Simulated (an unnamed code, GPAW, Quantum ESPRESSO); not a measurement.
# Angle-resolved view of the (001) face of LiPb (6-atom slab), part 6 of 8

Wanted: the bands by layer, the work function or ionisation potential, and valence spectra of the (001) face of LiPb (6-atom slab).

unnamed code, Quantum ESPRESSO 7.5 and GPAW 26.7.0; DFT, PBEsol, plane-wave PAW, default files, scalar-relativistic (the session's first sound run).

So far, work function, upper face (eV): step 2 (relaxation, PBEsol) 3.96; step 3 (bands by layer, PBEsol) 4.04; step 4 (with spin–orbit coupling, PBEsol spin-orbit) 4.06; step 6 (Quantum ESPRESSO: planar potential) 4.04.

**8. Quantum ESPRESSO: bands**

Level of this step: DFT, PBEsol, plane waves, ultrasoft GBRV pseudopotentials, scalar-relativistic (Quantum ESPRESSO).

The bands are solved at chosen points on the fixed potential, and their plane-wave coefficients give each state's share by layer.

bands.in

```
&control
  calculation = 'bands'
  prefix = 'pes'
  outdir = './tmp'
  pseudo_dir = './pp'
  verbosity = 'high'
  tefield = .true.
  dipfield = .true.
/
&system
  ibrav = 0
  nat = 6
  ntyp = 2
  ecutwfc = 40.0
  ecutrho = 200.0
  occupations = 'smearing'
  nbnd = 36
  smearing = 'fd'
  degauss = 0.00367
  edir = 3
  emaxpos = 0.98
  eopreg = 0.04
  eamp = 0.0
/
&electrons
  conv_thr = 3.6e-08
  mixing_beta = 0.3
  electron_maxstep = 120
  mixing_mode = 'local-TF'
  diago_full_acc = .true.
/
ATOMIC_SPECIES
Pb 207.2000 pb_pbesol_v1.uspp.F.UPF
Li 6.9400 li_pbesol_v1.4.uspp.F.UPF
CELL_PARAMETERS angstrom
 3.541842756 0.000000000 0.000000000
 0.000000000 3.541842756 0.000000000
 0.000000000 0.000000000 24.854606891
ATOMIC_POSITIONS crystal
Pb 1.000000000 1.000000000 0.667337548
Li 0.500000000 0.500000000 0.598823631
Pb 1.000000000 1.000000000 0.534313587
Li 0.500000000 0.500000000 0.463817667
Pb 1.000000000 1.000000000 0.393123151
Li 0.500000000 0.500000000 0.321871918
K_POINTS crystal
48
 0.50000000 0.50000000 0.00000000 1
 0.47500000 0.47500000 0.00000000 1
 0.45000000 0.45000000 0.00000000 1
 0.42500000 0.42500000 0.00000000 1
 0.40000000 0.40000000 0.00000000 1
 0.37500000 0.37500000 0.00000000 1
 ! [... 40 more points ...]
 0.50000000 0.42857143 0.00000000 1
 0.50000000 0.46428571 0.00000000 1
```

Launch:

```sh
> OMP_NUM_THREADS=1 mpirun -n 4 pw.x -nk 4 -in bands.in > bands.out
```

The program printed:

```text
[banner, memory and clock lines left out]
Program PWSCF v.7.5 starts

          URL

     Presently no symmetry can be used with electric field

     Atomic positions and unit cell read from directory:
     ./tmp/pes.save/

     G-vector sticks info

     bravais-lattice index     =            0
     lattice parameter (alat)  =       6.6931  a.u.
     unit-cell volume          =    2104.0791 (a.u.)^3
     number of atoms/cell      =            6
     number of atomic types    =            2
     number of electrons       =        51.00
     number of Kohn-Sham states=           36
     kinetic-energy cutoff     =      40.0000  Ry
     charge density cutoff     =     200.0000  Ry
     Exchange-correlation= SLA  PW   PSX  PSC
                           (   1   4  10   8   0   0   0)

     celldm(1)=   6.693113  celldm(2)=   0.000000  celldm(3)=   0.000000
     celldm(4)=   0.000000  celldm(5)=   0.000000  celldm(6)=   0.000000

     crystal axes: (cart. coord. in units of alat)
               a(1) = (   1.000000   0.000000   0.000000 )
               a(2) = (   0.000000   1.000000   0.000000 )
               a(3) = (   0.000000   0.000000   7.017422 )

     reciprocal axes: (cart. coord. in units 2 pi/alat)
               b(1) = (  1.000000  0.000000  0.000000 )
               b(2) = (  0.000000  1.000000  0.000000 )
               b(3) = (  0.000000  0.000000  0.142502 )

     PseudoPot. # 1 for Pb read from file:
     ./pp/pb_pbesol_v1.uspp.F.UPF
     Pseudo is Ultrasoft + core correction, Zval = 14.0
     Generated by new atomic code, or converted to UPF format
     Using radial grid of  899 points,  6 beta functions with:
                l(1) =   0
                l(2) =   0
                l(3) =   1
                l(4) =   1
                l(5) =   2
                l(6) =   2
     Q(r) pseudized with  6 coefficients,  rinner =    1.000   1.000   1.000
                                                       1.000   1.000

     PseudoPot. # 2 for Li read from file:
     ./pp/li_pbesol_v1.4.uspp.F.UPF
     Pseudo is Ultrasoft, Zval =  3.0
     Generated by new atomic code, or converted to UPF format
     Using radial grid of  751 points,  5 beta functions with:
                l(1) =   0
                l(2) =   0
                l(3) =   0
                l(4) =   1
                l(5) =   1
     Q(r) pseudized with 10 coefficients,  rinner =    1.150   1.150   1.150

     atomic species   valence    mass     pseudopotential
     Pb               14.00   207.20000     Pb( 1.00)
     Li                3.00     6.94000     Li( 1.00)

     No symmetry found

                                    s                        frac. trans.

      isym =  1     identity

 cryst.   s( 1) = (     1          0          0      )
                  (     0          1          0      )
                  (     0          0          1      )

 cart.    s( 1) = (  1.0000000  0.0000000  0.0000000 )
                  (  0.0000000  1.0000000  0.0000000 )
                  (  0.0000000  0.0000000  1.0000000 )

   Cartesian axes

     site n.     atom                  positions (alat units)
         1        Pb     tau(   1) = (   1.0000000   1.0000000   4.6829895  )
         2        Li     tau(   2) = (   0.5000000   0.5000000   4.2021984  )
         3        Pb     tau(   3) = (   1.0000000   1.0000000   3.7495042  )
         4        Li     tau(   4) = (   0.5000000   0.5000000   3.2548045  )
         5        Pb     tau(   5) = (   1.0000000   1.0000000   2.7587112  )
         6        Li     tau(   6) = (   0.5000000   0.5000000   2.2587112  )

   Crystallographic axes

     site n.     atom                  positions (cryst. coord.)
         1        Pb     tau(   1) = (  1.0000000  1.0000000  0.6673375  )
         2        Li     tau(   2) = (  0.5000000  0.5000000  0.5988236  )
         3        Pb     tau(   3) = (  1.0000000  1.0000000  0.5343136  )
         4        Li     tau(   4) = (  0.5000000  0.5000000  0.4638177  )
         5        Pb     tau(   5) = (  1.0000000  1.0000000  0.3931232  )
         6        Li     tau(   6) = (  0.5000000  0.5000000  0.3218719  )

     number of k points=    48  Fermi-Dirac smearing, width (Ry)=  0.0037
                       cart. coord. in units 2pi/alat
        k(    1) = (   0.5000000   0.5000000   0.0000000), wk =   0.0416667
        k(    2) = (   0.4750000   0.4750000   0.0000000), wk =   0.0416667
        k(    3) = (   0.4500000   0.4500000   0.0000000), wk =   0.0416667
        k(    4) = (   0.4250000   0.4250000   0.0000000), wk =   0.0416667
        k(    5) = (   0.4000000   0.4000000   0.0000000), wk =   0.0416667
        k(    6) = (   0.3750000   0.3750000   0.0000000), wk =   0.0416667
        k(    7) = (   0.3500000   0.3500000   0.0000000), wk =   0.0416667
        k(    8) = (   0.3250000   0.3250000   0.0000000), wk =   0.0416667
        k(    9) = (   0.3000000   0.3000000   0.0000000), wk =   0.0416667
        k(   10) = (   0.2750000   0.2750000   0.0000000), wk =   0.0416667
        k(   11) = (   0.2500000   0.2500000   0.0000000), wk =   0.0416667
        k(   12) = (   0.2250000   0.2250000   0.0000000), wk =   0.0416667
        k(   13) = (   0.2000000   0.2000000   0.0000000), wk =   0.0416667
        k(   14) = (   0.1750000   0.1750000   0.0000000), wk =   0.0416667
        k(   15) = (   0.1500000   0.1500000   0.0000000), wk =   0.0416667
        k(   16) = (   0.1250000   0.1250000   0.0000000), wk =   0.0416667
[...]
cryst. coord.
[...]
k(   41) = (   0.5000000   0.2142857   0.0000000), wk =   0.0416667
        k(   42) = (   0.5000000   0.2500000   0.0000000), wk =   0.0416667
        k(   43) = (   0.5000000   0.2857143   0.0000000), wk =   0.0416667
        k(   44) = (   0.5000000   0.3214286   0.0000000), wk =   0.0416667
        k(   45) = (   0.5000000   0.3571429   0.0000000), wk =   0.0416667
        k(   46) = (   0.5000000   0.3928571   0.0000000), wk =   0.0416667
        k(   47) = (   0.5000000   0.4285714   0.0000000), wk =   0.0416667
        k(   48) = (   0.5000000   0.4642857   0.0000000), wk =   0.0416667

     Dense  grid:   100391 G-vectors     FFT dimensions: (  32,  32, 216)

     Smooth grid:    71973 G-vectors     FFT dimensions: (  27,  27, 192)

     Check: negative core charge=   -0.000006

     The potential is recalculated from file :
     ./tmp/pes.save/charge-density

     negative rho (up, down):  5.084E-02 0.000E+00

     Adding external electric field

     Computed dipole along edir(3) :
        Elec. dipole          0.2762 Ry au,          0.7020 Debye
        Ion. dipole           0.2750 Ry au,          0.6990 Debye
        Dipole               -0.1955 Ry au,         -0.4969 Debye
        Dipole field         -0.0012 Ry au,

        Potential amp.        0.1053 Ry
        Total length         45.0897 bohr

     Starting wfcs are   42 randomized atomic wfcs

     Band Structure Calculation
     Davidson diagonalization with overlap

     Computing kpt #:     1  of    12 on this pool
     c_bands:  1 eigenvalues not converged

     Computing kpt #:     2  of    12 on this pool
     c_bands:  1 eigenvalues not converged

     Computing kpt #:     3  of    12 on this pool
     c_bands:  1 eigenvalues not converged

     Computing kpt #:     4  of    12 on this pool
     c_bands:  1 eigenvalues not converged

     Computing kpt #:     5  of    12 on this pool

     Computing kpt #:     6  of    12 on this pool

     Computing kpt #:     7  of    12 on this pool

     Computing kpt #:     8  of    12 on this pool
     c_bands:  1 eigenvalues not converged

     Computing kpt #:     9  of    12 on this pool
     c_bands:  1 eigenvalues not converged

     Computing kpt #:    10  of    12 on this pool
     c_bands:  5 eigenvalues not converged

     Computing kpt #:    11  of    12 on this pool
     c_bands:  4 eigenvalues not converged

     Computing kpt #:    12  of    12 on this pool
     c_bands:  4 eigenvalues not converged

     ethr =  7.06E-11,  avg # of iterations =117.7

     End of band structure calculation

          k = 0.5000 0.5000 0.0000 (  9060 PWs)   bands (ev):

   -45.1138 -44.3112 -44.0803 -15.0517 -15.0358 -15.0272 -15.0272 -15.0038
   -14.9853 -14.9759 -14.9759 -14.9189 -14.9189 -14.8592 -14.7514 -14.7333
   -14.7304 -14.7125  -5.5576  -4.9149  -4.1313  -0.8904  -0.8904  -0.0707
    -0.0707   1.0731   1.0731   1.8027   3.8513   3.9792   4.1179   4.5683
     4.5683   5.0865   6.3499   6.3499

          k = 0.4750 0.4750 0.0000 (  9040 PWs)   bands (ev):

   -45.1138 -44.3112 -44.0803 -15.0504 -15.0345 -15.0267 -15.0267 -15.0044
   -14.9842 -14.9754 -14.9754 -14.9185 -14.9185 -14.8599 -14.7538 -14.7341
   -14.7329 -14.7148  -5.5936  -4.9495  -4.1635  -0.8720  -0.8573  -0.0522
    -0.0471   1.0776   1.0922   1.7529   3.7635   4.0226   4.1708   4.5818
     4.6464   5.1479   6.2392   6.3638

          k = 0.4500 0.4500 0.0000 (  9036 PWs)   bands (ev):

   -45.1139 -44.3112 -44.0803 -15.0468 -15.0309 -15.0251 -15.0251 -15.0063
   -14.9808 -14.9741 -14.9740 -14.9175 -14.9173 -14.8620 -14.7610 -14.7401
   -14.7366 -14.7218  -5.6973  -5.0498  -4.2573  -0.8169  -0.7623   0.0031
     0.0214   1.0918   1.1493   1.6163   3.5523   4.1499   4.3366   4.6224
     4.8093   5.3238   6.0572   6.4057

          k = 0.4250 0.4250 0.0000 (  9018 PWs)   bands (ev):

   -45.1139 -44.3113 -44.0804 -15.0409 -15.0250 -15.0224 -15.0224 -15.0094
   -14.9754 -14.9718 -14.9716 -14.9157 -14.9153 -14.8656 -14.7728 -14.7519
   -14.7406 -14.7331  -5.8576  -5.2058  -4.4050  -0.7255  -0.6153   0.0949
     0.1293   1.1072   1.2441   1.4324   3.2833   4.3490   4.5962   4.6900
     4.9729   5.5594   5.9505   6.4754

          k = 0.4000 0.4000 0.0000 (  9016 PWs)   bands (ev):

[...]
5.1197   5.7431   6.1169   6.4735

          k = 0.3750 0.3750 0.0000 (  9014 PWs)   bands (ev):

[...]
5.4540   5.9021   6.2968   6.5634

          k = 0.3500 0.3500 0.0000 (  8992 PWs)   bands (ev):

[...]
5.7016   6.0394   6.4280   6.8518

          k = 0.3250 0.3250 0.0000 (  8980 PWs)   bands (ev):

[...]
6.0370   6.4809   6.5906   6.9655

          k = 0.3000 0.3000 0.0000 (  8982 PWs)   bands (ev):

[...]
6.3211   6.5579   6.9066   7.2233

          k = 0.2750 0.2750 0.0000 (  8978 PWs)   bands (ev):

[...]
6.0322   6.8129   7.1267   7.3040

          k = 0.2500 0.2500 0.0000 (  8966 PWs)   bands (ev):

[...]
5.9206   6.6220   7.2500   7.5510

          k = 0.2250 0.2250 0.0000 (  8971 PWs)   bands (ev):

[...]
6.2039   6.3728   7.1538   7.6056

          k = 0.2000 0.2000 0.0000 (  8975 PWs)   bands (ev):

[...]
6.1385   6.5133   6.9426   7.6397

          k = 0.1750 0.1750 0.0000 (  8993 PWs)   bands (ev):

[...]
5.9280   6.7351   6.8481   7.5222

          k = 0.1500 0.1500 0.0000 (  9003 PWs)   bands (ev):

[...]
5.7442   6.5488   7.2068   7.3753

          k = 0.1250 0.1250 0.0000 (  9007 PWs)   bands (ev):

[...]
5.5886   6.3884   7.2386   7.5874

[...]
k = 0.5000 0.2143 0.0000 (  8990 PWs)   bands (ev):

[...]
6.0352   6.3186   6.5921   7.1251

          k = 0.5000 0.2500 0.0000 (  8990 PWs)   bands (ev):

[...]
5.7052   6.3317   6.4656   6.9962

          k = 0.5000 0.2857 0.0000 (  8998 PWs)   bands (ev):

[...]
5.3609   6.0713   6.5395   6.8069

          k = 0.5000 0.3214 0.0000 (  9010 PWs)   bands (ev):

[...]
5.2665   5.9141   6.3457   6.3959

          k = 0.5000 0.3571 0.0000 (  9018 PWs)   bands (ev):

[...]
5.3700   5.8214   6.0523   6.0877

          k = 0.5000 0.3929 0.0000 (  9030 PWs)   bands (ev):

[...]
5.2265   5.5710   6.0047   6.0788

          k = 0.5000 0.4286 0.0000 (  9018 PWs)   bands (ev):

   -45.1139 -44.3112 -44.0803 -15.0467 -15.0308 -15.0276 -15.0225 -15.0064
   -14.9808 -14.9763 -14.9717 -14.9194 -14.9153 -14.8623 -14.7612 -14.7425
   -14.7349 -14.7210  -5.6963  -5.0486  -4.2558  -0.9720  -0.6044  -0.1798
     0.2066   0.9122   1.3162   1.6355   3.5763   4.1514   4.2865   4.5357
     4.9334   5.3186   6.1407   6.1827

          k = 0.5000 0.4643 0.0000 (  9044 PWs)   bands (ev):

   -45.1138 -44.3112 -44.0803 -15.0504 -15.0345 -15.0273 -15.0260 -15.0045
   -14.9841 -14.9760 -14.9748 -14.9190 -14.9180 -14.8599 -14.7539 -14.7346
   -14.7324 -14.7148  -5.5941  -4.9500  -4.1639  -0.9114  -0.8170  -0.0991
     0.0005   1.0304   1.1396   1.7529   3.7660   4.0233   4.1666   4.5539
     4.6781   5.1479   6.2830   6.2954

     XML data file, pseudopotentials, collected wavefunctions

```

A(k,E), total over k along the path and E. Zero: Fermi level.

Values in eV⁻¹, 12 rows by 16 columns, each cell a mean:
```
3.45 1.85 0.77 0.85 1.67 2.90 3.11 2.93 1.62 1.03 1.09 1.13 1.69 1.67 2.01 3.40
1.19 0.66 0.54 1.38 2.49 3.08 1.55 2.01 1.40 0.57 1.02 1.07 1.35 1.35 0.94 1.19
0.29 0.69 1.17 2.12 3.24 1.13 0.44 0.90 1.74 0.78 0.18 0.16 0.29 1.40 1.01 0.30
1.69 1.98 2.38 3.01 1.21 0.72 0.91 0.87 1.28 0.71 0.83 0.93 0.90 1.14 1.39 1.72
1.63 2.24 2.97 1.82 0.97 0.45 0.24 0.32 1.31 1.81 0.38 0.19 0.24 1.00 2.42 1.67
2.17 2.42 1.78 0.83 0.29 0.69 0.88 0.82 0.47 1.38 1.62 1.21 1.58 1.34 1.63 2.19
1.72 0.68 0.16 0.38 0.90 0.74 0.48 0.61 0.89 1.31 1.54 1.40 1.28 1.37 1.21 1.64
0.15 0.10 0.06 0.06 0.10 0.33 0.59 0.46 0.16 0.11 0.87 1.41 1.14 0.66 0.19 0.15
0.10 0.07 0.04 0.03 0.03 0.04 0.04 0.04 0.04 0.04 0.09 0.15 0.12 0.08 0.08 0.10
0.75 0.19 0.05 0.03 0.02 0.02 0.02 0.02 0.02 0.03 0.04 0.05 0.06 0.08 0.21 0.75
1.22 1.08 0.36 0.04 0.01 0.01 0.01 0.01 0.01 0.03 0.06 0.09 0.17 0.68 1.11 1.22
1.10 1.33 1.02 0.50 0.01 0.01 0.01 0.01 0.01 0.16 0.79 0.89 0.97 1.08 1.35 1.10
```
Columns: k along the path (Å⁻¹) from 0 to 3.03; rows upwards: E (eV) from -7.7 to 3.07.

Peaks of A(k,E) at the labelled points: for each region the eleven nearest the zero at most, each over 6 % of that point's highest, and the highest may be left out; weight and spread sum the levels within three half widths or 0.3 eV, so near peaks share levels. Peaks of the spectral function, the first 40 of 86 rows:

| point | weight on | E (eV) | A (1/eV) | weight near the peak | rms spread of levels (eV) |
| --- | --- | --- | --- | --- | --- |
| M | total | -7.22 | 2.266 | 1 | 0 |
| M | total | -6.58 | 2.321 | 1 | 0 |
| M | total | -5.8 | 2.238 | 1 | 0 |
| M | total | -2.54 | 4.419 | 2 | 0 |
| M | total | -1.74 | 4.471 | 2 | 0 |
| M | total | -0.58 | 4.452 | 2 | 0 |
| M | total | 0.14 | 2.385 | 1 | 0 |
| M | total | 2.32 | 4.824 | 3 | 0.109 |
| M | total | 2.9 | 4.855 | 3 | 0.212 |
| M | top | -7.22 | 0.81 | 0.359 | 0 |
| M | top | -6.58 | 0.743 | 0.313 | 0 |
| M | top | -5.8 | 1.023 | 0.465 | 0 |
| M | top | -2.54 | 1.202 | 0.536 | 0 |
| M | top | -1.74 | 1.423 | 0.631 | 0 |
| M | top | -0.58 | 2.515 | 1.153 | 0 |
| M | top | 0.14 | 0.967 | 0.397 | 0 |
| M | top | 2.2 | 1.047 | 0.569 | 0.11 |
| M | top | 2.92 | 0.751 | 0.241 | 0 |
| M | middle | -7.22 | 1.107 | 0.511 | 0 |
| M | middle | -6.58 | 0.285 | 0.091 | 0 |
| M | middle | -5.8 | 0.833 | 0.381 | 0 |
| M | middle | -2.54 | 2.302 | 1.072 | 0 |
| M | middle | -1.74 | 0.688 | 0.274 | 0 |
| M | middle | -0.58 | 1.393 | 0.626 | 0 |
| M | middle | 0.14 | 0.919 | 0.395 | 0 |
| M | middle | 2.42 | 2.029 | 1.19 | 0.101 |
| M | middle | 2.9 | 1.473 | 1.22 | 0.225 |
| M | bottom | -7.2 | 0.351 | 0.131 | 0 |
| M | bottom | -6.58 | 1.294 | 0.596 | 0 |
| M | bottom | -5.8 | 0.382 | 0.154 | 0 |
| M | bottom | -2.54 | 0.916 | 0.392 | 0 |
| M | bottom | -1.74 | 2.361 | 1.096 | 0 |
| M | bottom | -0.58 | 0.544 | 0.222 | 0 |
| M | bottom | 0.14 | 0.499 | 0.208 | 0 |
| M | bottom | 2.32 | 2.193 | 1.241 | 0.095 |
| M | bottom | 2.9 | 2.636 | 1.417 | 0.173 |
| Γ | total | -3.28 | 2.146 | 1 | 0 |
| Γ | total | -1.66 | 2.173 | 1 | 0 |
| Γ | total | 0.16 | 2.202 | 1 | 0 |
| Γ | total | 1.48 | 2.325 | 1 | 0 |

Levels are drawn here with a half width of 0.15 eV, so heights of A(k,E) don't compare between steps with other widths.

(Part 6 of 8 ends here.)

[Logs are printed without paths, hosts, clocks, repeated set-up lines and the standing remarks that a program may print on its own settings, such as how far it seeks lower states.]

[Hosts, paths, dates, database ids (printed as entryN), source tags and the programs' standing remarks are cut or masked in the printed files.]

[Maps of the electrostatic potential energy from the unnamed code leave out the sawtooth potential of an applied field or a dipole correction, so their vacuum need not be flat; work functions include it.]
